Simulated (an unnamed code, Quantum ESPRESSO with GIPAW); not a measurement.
## Shieldings and field gradients in BaSO4

Aim: the magnetic shielding tensor of every site in BaSO4 and the field gradients at its nuclei.

Method: DFT, PBE, plane-wave PAW (pslibrary 1.0.0 recipes), scalar-relativistic, GIPAW; a patched development version of the program, in Quantum ESPRESSO with GIPAW 8.0dev (patched build).

## (1) Set-up

The structure is cubic, space group F-43m (No. 216). Conventional cell: a = 7.391 Å, b = 7.391 Å, c = 7.391 Å, α = 90.00°, β = 90.00°, γ = 90.00°. Ba has 12 O at 3.08 Å nearest. S has 4 O at 1.49 Å nearest. Nearest to O lie 1 S at 1.49 Å and 3 Ba at 3.08 Å. Farther neighbours and most contacts between anions are not listed.

The cell is a computed entry of the Materials Project; it need not be the form that is stable at ambient conditions.

This structure had its atoms and cell relaxed beforehand (DFT, PBE, plane-wave PAW, default files (PAW set soft_2), scalar-relativistic, the unnamed code), starting from the database entry, since shieldings follow bond lengths closely.

## (2) Self-consistent run

First the ground state. The response equations take the occupied wavefunctions as exact, so conv_thr is set much tighter than for an energy. No empty states are asked for: the response is solved without them. The mesh has a spacing of 0.37 Å⁻¹ at most. The PAW files were made with ld1.x from the pslibrary 1.0.0 recipes, with GIPAW reconstruction switched on.

File scf.in:

```
&control
  calculation = 'scf'
  prefix = 'x'
  outdir = './tmp/'
  pseudo_dir = './'
/
&system
  ibrav = 0
  nat = 6
  ntyp = 3
  ecutwfc = 55
  ecutrho = 330
  nbnd = 20
/
&electrons
  conv_thr = 1.0d-10
  mixing_beta = 0.7
  electron_maxstep = 100
/
ATOMIC_SPECIES
  Ba 137.327 Ba.pbe-spn-kjpaw_psl.1.0.0-gipaw.UPF
  S 32.060 S.pbe-n-kjpaw_psl.1.0.0-gipaw.UPF
  O 15.999 O.pbe-n-kjpaw_psl.1.0.0-gipaw.UPF
CELL_PARAMETERS angstrom
  0.00000000 3.69560202 3.69560202
  3.69560202 0.00000000 3.69560202
  3.69560202 3.69560202 0.00000000
ATOMIC_POSITIONS crystal
  Ba 0.50000000 0.50000000 0.50000000
  S 0.00000000 -0.00000000 -0.00000000
  O 0.88322559 0.88322559 0.88322559
  O 0.35032322 0.88322559 0.88322559
  O 0.88322559 0.88322559 0.35032322
  O 0.88322559 0.35032322 0.88322559
K_POINTS automatic
  4 4 4 0 0 0
```

On the command line:

```bash
$ mpirun -np 2 pw.x -nk 2 -in scf.in > scf.out
```

Output:

```text
[...]
as large as its charge; the limit is 4.5
     Functions over the limit replaced by smooth ones with the moment of the charge, as mend_augmentation asks: 4
     This moves results (see INPUT_PW). Waves and levels in the save fit builds from 8.0dev_s219 on
     using ibrav=0 with symmetry is DISCOURAGED, use correct ibrav instead

     bravais-lattice index     =            0
     lattice parameter (alat)  =       9.8764  a.u.
     unit-cell volume          =     681.2118 (a.u.)^3
     number of atoms/cell      =            6
     number of atomic types    =            3
     number of electrons       =        40.00
     number of Kohn-Sham states=           20
     kinetic-energy cutoff     =      55.0000  Ry
     charge density cutoff     =     330.0000  Ry
     scf convergence threshold =      1.0E-10
     mixing beta               =       0.7000
     number of iterations used =            8  plain     mixing
     Exchange-correlation= SLA-PW-PBX-PBC
                           (   1   4   3   4   0   0   0)
[...]
Ba               10.00   137.32700     Ba( 1.00)
     S                 6.00    32.06000     S ( 1.00)
     O                 6.00    15.99900     O ( 1.00)

     24 Sym. Ops. (no inversion) found
[...]
number of k points=     8
[...]
Dense  grid:    69041 G-vectors     FFT dimensions: (  60,  60,  60)

     Smooth grid:    37461 G-vectors     FFT dimensions: (  48,  48,  48)

     Check: negative core charge=   -0.000003

     Initial potential from superposition of free atoms

     starting charge      39.9830, renormalised to      40.0000
     Starting wfcs are   25 randomized atomic wfcs

     Self-consistent Calculation

     iteration #  1     ecut=    55.00 Ry     beta= 0.70
     Davidson diagonalization with overlap
     ethr =  1.00E-02,  avg # of iterations =  2.2

     total energy              =    -667.63898263 Ry
     estimated scf accuracy    <       2.38547459 Ry

     iteration #  2     ecut=    55.00 Ry     beta= 0.70
     Davidson diagonalization with overlap
     ethr =  5.96E-03,  avg # of iterations =  8.9

     total energy              =    -669.04442008 Ry
     estimated scf accuracy    <       3.06780255 Ry

     iteration #  3     ecut=    55.00 Ry     beta= 0.70
     Davidson diagonalization with overlap
     ethr =  5.96E-03,  avg # of iterations =  2.0

     total energy              =    -668.75809541 Ry
     estimated scf accuracy    <       0.87671348 Ry

[...]
total energy              =    -669.46149347 Ry
[...]
iteration # 34     ecut=    55.00 Ry     beta= 0.70
     Davidson diagonalization with overlap
     ethr =  7.80E-12,  avg # of iterations =  2.6

     total energy              =    -669.46149346 Ry
     estimated scf accuracy    <       0.00000001 Ry

     iteration # 35     ecut=    55.00 Ry     beta= 0.70
     Davidson diagonalization with overlap
     ethr =  7.80E-12,  avg # of iterations =  8.1

     End of self-consistent calculation
     [one-electron energies left out]

!    total energy              =    -669.46149347 Ry
     total all-electron energy =    -17672.043147 Ry
     estimated scf accuracy    <          2.9E-11 Ry

     The total energy is the sum of the following terms:
     one-electron contribution =     -88.22461929 Ry
     hartree contribution      =      67.10243357 Ry
     xc contribution           =     -55.71716110 Ry
     ewald contribution        =    -133.25795830 Ry
     one-center paw contrib.   =    -459.36418835 Ry

     convergence has been achieved in  35 iterations
[...]
JOB DONE.
```

It converged in 35 cycles to an estimated accuracy of 3e-11 Ry, on 8 irreducible k-points.

## (3) Magnetic response

A uniform field breaks periodicity, so gipaw.x applies it as a wave of small q and takes the limit. It solves for the first-order states, builds the induced current and gets the field at each nucleus by Biot–Savart; the PAW spheres add what the smooth waves miss near the nuclei. pawproj makes the reconstruction use the PAW data sets' own projectors.

File nmr.in:

```
&inputgipaw
  job = 'nmr'
  prefix = 'x'
  tmp_dir = './tmp/'
  restart_mode = 'from_scratch'
  verbosity = 'low'
  q_gipaw = 0.01
  spline_ps = .true.
  conv_threshold = 1.0d-14
  use_nmr_macroscopic_shape = .true.
  pawproj(1) = .true.
  pawproj(2) = .true.
  pawproj(3) = .true.
/
```

On the command line:

```bash
$ mpirun -np 2 gipaw.x -nk 2 -in nmr.in > nmr.out
```

Output:

```text
[banner, memory and clock lines left out]
[a note of our patched build left out]

     Parallelizing q-star over 1 images

     IMPORTANT: XC functional enforced from input :
     Exchange-correlation= PBE
                           (   1   4   3   4   0   0   0)
     Any further DFT definition will be discarded
     Please, verify this is what you really want

     In Ba.pbe-spn-kjpaw_psl.1.0.0-gipaw.UPF the largest augmentation function (projectors 4 and 5, L = 2) is 15.9 times
     as large as its charge; the limit is 4.5
     Functions over the limit replaced by smooth ones with the moment of the charge, as in the saved run: 4

     Check: negative core charge=   -0.000003
[...]
projs nearly linearly dependent: l=0  n1,n2= 1, 2  s=  0.99046270
[...]
alpha_pv=     51.7582 eV

     spline_ps is .false., expect some extrapolation errors

     q-space interpolation up to    66.00 Rydberg

     GIPAW job: nmr
     NMR macroscopic correction: yes
             0.6667          0.0000          0.0000
             0.0000          0.6667          0.0000
             0.0000          0.0000          0.6667
[...]
Computing the magnetic susceptibility     isolve=0    ethr=  0.1000E-13
     Starting from scratch
     k-point #    1 of     4      pool #  1
[...]
End of magnetic susceptibility calculation

     f-sum rule (1st term):
           -41.3357          0.0000         -0.0000
            -0.0000        -41.3357         -0.0000
            -0.0000         -0.0000        -41.3357

     f-sum rule (2nd term):
            -0.4600         -0.0000         -0.0000
             0.0000         -0.4600         -0.0000
            -0.0000         -0.0000         -0.4600

     f-sum rule (should be   -41.7915):
           -41.7958         -0.0000         -0.0000
            -0.0000        -41.7958         -0.0000
            -0.0000         -0.0000        -41.7958

[... susceptibilities left out ...]
     Contributions to the NMR chemical shifts: -------------------------------

     Macroscopic shape contribution in ppm:                    8.60
             8.6008         -0.0000          0.0000
             0.0000          8.6008          0.0000
             0.0000          0.0000          8.6008

     Core contribution in ppm:

     Atom  1  Ba  pos: (  0.707107  0.707107  0.707107)  core sigma:        6129.78
     Atom  2  S   pos: (  0.000000  0.000000  0.000000)  core sigma:         979.79
     Atom  3  O   pos: (  1.249070  1.249070  1.249070)  core sigma:         271.07
     Atom  4  O   pos: (  1.249070  0.872251  0.872251)  core sigma:         271.07
     Atom  5  O   pos: (  0.872251  0.872251  1.249070)  core sigma:         271.07
     Atom  6  O   pos: (  0.872251  1.249070  0.872251)  core sigma:         271.07

     Bare contribution in ppm:

     Atom  1  Ba  pos: (  0.707107  0.707107  0.707107)  bare sigma:         114.22
[...]
Atom  2  S   pos: (  0.000000  0.000000  0.000000)  bare sigma:         -61.33
[...]
Atom  3  O   pos: (  1.249070  1.249070  1.249070)  bare sigma:           9.49
[...]
Atom  4  O   pos: (  1.249070  0.872251  0.872251)  bare sigma:           9.49
[...]
Atom  5  O   pos: (  0.872251  0.872251  1.249070)  bare sigma:           9.49
[...]
Atom  6  O   pos: (  0.872251  1.249070  0.872251)  bare sigma:           9.49
[...]
Diamagnetic contribution in ppm:

     Atom  1  Ba  pos: (  0.707107  0.707107  0.707107)  dia sigma:         -38.51
[...]
Atom  2  S   pos: (  0.000000  0.000000  0.000000)  dia sigma:          -4.50
[...]
Atom  3  O   pos: (  1.249070  1.249070  1.249070)  dia sigma:          17.07
[...]
Atom  4  O   pos: (  1.249070  0.872251  0.872251)  dia sigma:          17.07
[...]
Atom  5  O   pos: (  0.872251  0.872251  1.249070)  dia sigma:          17.07
[...]
Atom  6  O   pos: (  0.872251  1.249070  0.872251)  dia sigma:          17.07
[...]
Paramagnetic contribution in ppm:

     Atom  1  Ba  pos: (  0.707107  0.707107  0.707107)  para sigma:       -3060.31
[...]
Atom  2  S   pos: (  0.000000  0.000000  0.000000)  para sigma:        -862.93
[...]
Atom  3  O   pos: (  1.249070  1.249070  1.249070)  para sigma:         -42.11
[...]
Atom  4  O   pos: (  1.249070  0.872251  0.872251)  para sigma:         -42.11
[...]
Atom  5  O   pos: (  0.872251  0.872251  1.249070)  para sigma:         -42.11
[...]
Atom  6  O   pos: (  0.872251  1.249070  0.872251)  para sigma:         -42.11
[...]
Paramagnetic US occ-occ contribution in ppm:

     Atom  1  Ba  pos: (  0.707107  0.707107  0.707107)  para_oo sigma:          -1.99
[...]
Atom  2  S   pos: (  0.000000  0.000000  0.000000)  para_oo sigma:          -3.60
[...]
Atom  3  O   pos: (  1.249070  1.249070  1.249070)  para_oo sigma:          -3.22
[...]
Atom  4  O   pos: (  1.249070  0.872251  0.872251)  para_oo sigma:          -3.22
[...]
Atom  5  O   pos: (  0.872251  0.872251  1.249070)  para_oo sigma:          -3.22
[...]
Atom  6  O   pos: (  0.872251  1.249070  0.872251)  para_oo sigma:          -3.22
[...]
Paramagnetic US L_R Q_R contribution in ppm:

     Atom  1  Ba  pos: (  0.707107  0.707107  0.707107)  para_lq sigma:        2427.68
[...]
Atom  2  S   pos: (  0.000000  0.000000  0.000000)  para_lq sigma:          40.51
[...]
Atom  3  O   pos: (  1.249070  1.249070  1.249070)  para_lq sigma:        -212.66
[...]
Atom  4  O   pos: (  1.249070  0.872251  0.872251)  para_lq sigma:        -212.66
[...]
Atom  5  O   pos: (  0.872251  0.872251  1.249070)  para_lq sigma:        -212.66
[...]
Atom  6  O   pos: (  0.872251  1.249070  0.872251)  para_lq sigma:        -212.66
[...]
Total NMR chemical shifts in ppm: ---------------------------------------
     (adopting the Simpson convention for anisotropy and asymmetry)-----------

     Atom  1  Ba  pos: (  0.707107  0.707107  0.707107)  Total sigma:        5579.48
          5579.4753         -0.0000         -0.0000
            -0.0000       5579.4753         -0.0000
            -0.0000         -0.0000       5579.4753

     Ba      1    anisotropy:      0.00    eta:    0.0000
[...]
Atom  2  S   pos: (  0.000000  0.000000  0.000000)  Total sigma:          96.55
            96.5456         -0.0000         -0.0000
            -0.0000         96.5456          0.0000
             0.0000         -0.0000         96.5456

     S       2    anisotropy:      0.00    eta:    0.0000
[...]
Atom  3  O   pos: (  1.249070  1.249070  1.249070)  Total sigma:          48.25
            48.2457         21.0258         21.0258
            21.0258         48.2457         21.0258
            21.0258         21.0258         48.2457

     O       3    anisotropy:     63.08    eta:    0.0000
[...]
Atom  4  O   pos: (  1.249070  0.872251  0.872251)  Total sigma:          48.25
[... its tensor is left out ...]
     Atom  5  O   pos: (  0.872251  0.872251  1.249070)  Total sigma:          48.25
[... its tensor is left out ...]
     Atom  6  O   pos: (  0.872251  1.249070  0.872251)  Total sigma:          48.25
[... its tensor is left out ...]
```

The f-sum rule is met to 0.0043 of 41.8 (0.01 %). Converged shieldings require that this miss be small, but a small miss does not prove them. This build smooths some augmentation functions of the files as it reads them, which, it says, moves results; by how much was not measured here.

From the symmetric part of each tensor, with principal values σ11 ≤ σ22 ≤ σ33: σ_iso is their mean, the span is σ33 − σ11 and the skew 3(σ_iso − σ22)/span. (gipaw.x prints an anisotropy in another convention.)

```csv
site,atom no.,atoms in cell,σ_iso (ppm),span (ppm),skew
Ba,1,1,5571,0,-
S,2,1,87.9,0.0,-
O,3,4,39.6,63.1,1.00
```

The printed totals hold a macroscopic shape term of 8.6 ppm, which is taken off the shieldings here and below (some reference lines add a sphere's term back, as they say). It is the term of a spherical sample, from the valence susceptibility, a rough estimate, since the susceptibility converges slowly and lacks part of the PAW terms. Differences within the crystal don't depend on it, but shieldings of different compounds can't be compared to better than a few ppm without it.

Ba and S sit on cubic site symmetry, where the tensor must be isotropic. An axis of order three or more runs through O, so two principal values coincide and the skew is ±1. In this run the largest span is that of O (site symmetry 3m), with principal values 18.6, 18.6 and 81.7 ppm. On O the most shielded direction lies along its short bond to S: a field along the bond can't mix the bonding orbital with those across it, so the paramagnetic term is smallest there.

## (4) Field gradients

17O has a quadrupole moment, which couples to the field gradient and broadens the lines. The gradient is a property of the ground-state density and needs no response; it is taken from a second code that counts the whole PAW charge. C_Q = eQV_zz/h, with Q = -0.02558 barn for 17O.

This step: DFT, PBE, plane-wave PAW, default files (PAW set soft_2), scalar-relativistic, field gradients (unnamed code), on the same atoms.

File input.yaml:

```yaml
crystal:
  lattice:
    - [0.0, 3.6956020238, 3.6956020238]
    - [3.6956020238, 0.0, 3.6956020238]
    - [3.6956020238, 3.6956020238, 0.0]
  atoms:
    - { symbol: Ba, position: [0.5, 0.5, 0.5] }
    - { symbol: S, position: [0.0, 0.0, 0.0] }
    - { symbol: O, position: [0.8832255927, 0.8832255927, 0.8832255927] }
    - { symbol: O, position: [0.3503232218, 0.8832255927, 0.8832255927] }
    - { symbol: O, position: [0.8832255927, 0.8832255927, 0.3503232218] }
    - { symbol: O, position: [0.8832255927, 0.3503232218, 0.8832255927] }
kpoints:
  mp_grid: { grid: [4, 4, 4] }
scf:
  occupations: { method: fixed }
hamiltonian:
  xc: pbe
output:
  forces: false
  stress: false
  efg: { quadrupole_moments_barn: { Ba: 0.236, S: -0.0694, O: -0.02558 } }
```

On the command line:

```bash
$ dft run input.yaml --threads 2 --pin off --max-ram 4096MiB --backend cpu --events-out ev --progress --plain --runs-dir out
```

Output:

```text
[... set-up, SCF cycles and energies left out ...]
--- PAW observables at the nuclei: V_zz in 10²¹ V/m², potentials from the cell's mean, atoms counted from 1 ---
  atom   1  Ba V_zz =    -0.000000   η = 0.0000   by run symmetry: forbidden   C_q = -0.0000 MHz
  atom   2  S  V_zz =    -0.000000   η = 0.0000   by run symmetry: forbidden   C_q = +0.0000 MHz
  atom   3  O  V_zz =   +11.860221   η = 0.0000   by run symmetry: allowed   C_q = -7.3358 MHz
  atom   4  O  V_zz =   +11.860221   η = 0.0000   by run symmetry: allowed   C_q = -7.3358 MHz
  atom   5  O  V_zz =   +11.860221   η = 0.0000   by run symmetry: allowed   C_q = -7.3358 MHz
  atom   6  O  V_zz =   +11.860221   η = 0.0000   by run symmetry: allowed   C_q = -7.3358 MHz
[the lines on potentials at the nuclei are left out]
```

Elapsed: 2.5 s, on 2 threads; peak memory 0.41 GiB.

The same from gipaw.x, job efg, which warns that it leaves out the neighbours' augmentation charge. V_zz in 10²¹ V/m²:

```
site  unnamed  gipaw.x  η_Q, first  η_Q, second
   O  11.860   11.811        0.00         0.00
```

Gradients over 0.05 agree within 1 %.

Among nuclei of half-integer spin the second-order effect is largest for 17O on O (spin 5/2, C_Q -7.34 MHz): at 9.4 T it moves the centre of gravity of the MAS line by -110 ppm from δ_iso, and by a quarter of that at twice the field, by δ_Q = −(3/40)(C_Q/ν0)²(1 + η²/3)[I(I+1) − 3/4]/[I²(2I−1)²] × 10⁶ ppm with ν0 = 54.3 MHz.

## (5) Sites, surroundings and shifts

Covalently bonded atoms count as neighbours within 1.18 times the sum of their radii. Otherwise a cation's neighbours lie within 1.2 times its shortest bond (1.3 for large cations, each anion's radius taken off where they differ), and an anion's are the cations that count it.

```csv
site,atom no.,atoms in cell,surroundings,bonds (Å),σ_iso (ppm),C_Q (MHz),η_Q
Ba,1,1,BaO12,3.084,5571,0.00,0.00
S,2,1,SO4,1.495,87.9,0.00,0.00
O,3,4,non-bridging on S; 4 neighbours,1.49 to 3.08,39.6,-7.34,0.00
```

Simulated spectrum: 17O fast MAS, 7.05 T (40.7 MHz), central transition to second order, lines broadened by 6.0 ppm; the axis counts ppm from the isotropic position of O, as −Δσ; rigid lattice, with dipolar and J couplings and satellite transitions left out.

offset (ppm), intensity and a bar:
```
      -29       0.00 
      -45       0.00 
      -60       0.02 #
      -72       1.00 ##############################
      -75       0.75 #######################
      -90       0.39 ############
     -105       0.30 #########
     -121       0.26 ########
     -135       0.24 #######
     -150       0.22 #######
     -166       0.21 ######
     -180       0.21 ######
     -196       0.20 ######
     -211       0.20 ######
     -227       0.21 ######
     -241       0.22 ######
     -256       0.23 #######
     -272       0.27 ########
     -286       0.33 ##########
     -302       0.73 ######################
     -303       0.75 ######################
     -317       0.05 #
     -331       0.04 #
     -347       0.04 #
     -362       0.03 #
     -378       0.03 #
     -392       0.03 #
     -407       0.03 #
     -423       0.03 #
     -437       0.03 #
     -453       0.03 #
     -468       0.03 #
     -482       0.03 #
     -498       0.00 
     -513       0.00 
     -528       0.00
```

Most prominent maxima (ppm: height): -72: 1.00, -303: 0.75.

## (6) Other settings and structures

Each row names what was changed: the structure as given shows what the relaxation did; the other centring of the mesh tests the sampling; another cell volume at fixed fractional coordinates shows the pull of bond length.

Changes of σ_iso (ppm) against the run above (PBE, cutoffs 55 and 330 Ry, mesh 4×4×4).

```csv
run,f-sum miss,Ba,S,O
structure as given,0.0041,+5.8,+3.4,+3.6
mesh shifted,9.0e-4,+0.6,+0.0,+0.2
volume × 1.040,0.0042,+29.8,-21.2,-16.2
```

The largest move is +29.8 ppm, on Ba, from volume × 1.040.

## (7) Results

```yaml
17o_shielding_without_shape_term: 39.6 ppm
17o_size_of_c_q: 7.34 MHz
137ba_shielding_without_shape_term: 5571 ppm
33s_shielding_without_shape_term: 87.9 ppm
```

In words: 17O has one site (non-bridging on S; 4 neighbours), with isotropic shielding 39.6 ppm (shape term left out) and C_Q -7.34 MHz. A shift needs a reference, δ = σ_ref − σ, fixed on measured compounds; for 17O of this kind at this level too few were at hand, or they scattered too widely about a line, so none is given. A finer mesh and a higher cutoff were not carried through on these files; the other centring of the mesh moves shieldings by 0.6 ppm at most, a guide to the sampling error. Spin-orbit coupling is missing, which matters for Ba. The scalar-relativistic files are used with non-relativistic response operators, which weighs most on the heavy atoms' own shieldings. In PBE checks against another PAW code, field gradients made this way came out 2 to 6 % larger on O (three silicas and corundum) and 10 % smaller on Al (corundum alone). This build of gipaw.x prints that it is not audited and that its numbers are no references by themselves. It also reports spline_ps as false although the input sets it; why was not traced. Without spin-orbit coupling, gradients at and beside the heavy atoms are unsure.

[Banner, clock, file and message-heading lines were taken out of the pw.x and gipaw.x logs.]

[Logs are printed without paths, hosts, clocks, repeated set-up lines and the standing remarks that a program may print on its own settings, such as how far it seeks lower states.]

[Hosts, paths, dates, database ids (printed as entryN), source tags and the programs' standing remarks are cut or masked in the printed files.]

[Where no reference line passes its bar on scatter, no shift is given, so a measured shift of this compound may stand uncompared.]
